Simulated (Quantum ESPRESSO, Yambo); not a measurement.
A series of runs on WSe2 (P6_3/mmc).

The database entry behind the starting cell differs from later determinations by our own check (a about 0.2 % long), so it need not match the best structure at ambient conditions.

Symmetry: P6_3/mmc, No. 194, hexagonal system. Conventional cell: a = 3.290 Å, b = 3.290 Å, c = 12.970 Å, α = 90.00°, β = 90.00°, γ = 120.00°. Nearest to W lie 6 Se at 2.53 Å. Nearest to Se lie 3 W at 2.53 Å. Farther neighbours and most contacts between anions are not listed.

```xyz
6
Lattice="3.2900 0.0000 0.0000 -1.6450 2.8492 0.0000 0.0000 0.0000 12.9700" Properties=species:S:1:pos:R:3 pbc="T T T"
W     0.0000    1.8995    3.2425
W     1.6450    0.9497    9.7275
Se    0.0000    1.8995    8.0544
Se    1.6450    0.9497    1.5694
Se    0.0000    1.8995   11.4006
Se    1.6450    0.9497    4.9156
```

The cell and positions come from the Crystallography Open Database and are kept as given unless a step says otherwise. Spin-orbit coupling is left out unless a run names it.

G0W0 on PBE (6×6×1 mesh, Godby-Needs plasmon pole) with the bands raised and the other setting held. Program: Yambo 5.3.0.

```
                            run  1000 / bands  G0W0 gap (eV)
297 bands, screening to 88.4 eV         3.367          1.209
171 bands, screening to 88.4 eV         5.848          1.180
121 bands, screening to 88.4 eV         8.264          1.171
 91 bands, screening to 88.4 eV         10.99          1.191
 75 bands, screening to 88.4 eV         13.33          1.301
```

**Question.** Fit the values against 1000 / bands by a straight line and predict the withheld run, 230 bands, screening to 88.4 eV (1000 / bands = 4.348). How good is the prediction?

Least squares: the means are x = 8.36 and y = 1.210 eV; Σ(x − x̄)(y − ȳ) = 0.4858 and Σ(x − x̄)² = 62.9, so the slope is 0.007724.

G0W0: 1.146 +0.00772 x eV, with an r.m.s. residual of 0.038 eV. It predicts 1.179 eV; the run gave 1.195 eV, a miss of +0.016 eV, 12 % of the range of the series. The form holds roughly.

With all rows in place the slope between neighbours lies between -0.01403 and +0.04689, so the series is no line and its intercept is not to be trusted.

Bands and cutoff are coupled, so one setting never gives the basis limit.

Limits: not at the basis limit; no spin-orbit coupling; coarse k mesh.

Wall times in the study that this comes from, which may hold more runs than are used here (PBE, WSe2, 6 atoms, cutoff 104 Ry), on shared hosts:

| program | run | k-mesh | bands | hardware | wall time |
| --- | --- | --- | --- | --- | --- |
| Quantum ESPRESSO's pw.x | SCF | 6×6×2 | – | 8 MPI ranks of Arm Neoverse V2 | 54 s |
| Quantum ESPRESSO's pw.x | states at fixed density | 6×6×1 | 297 | 8 MPI ranks of Arm Neoverse V2 | 79 s |

Each time is that of one step. Some steps read the files of earlier runs, which need not all be listed here.

[Paths, hosts, dates, memory and timing lines, banners, echoed tables and standing remarks are left out of the program output.]

[Logs are printed without paths, hosts, clocks, repeated set-up lines and the standing remarks that a program may print on its own settings, such as how far it seeks lower states.]

[Runs of the session that timed out or met a known fault of the program may be left out.]

[Hosts, paths, dates, database ids (printed as entryN), source tags and the programs' standing remarks are cut or masked in the printed files.]

[This study's Quantum ESPRESSO runs used version 7.5.]
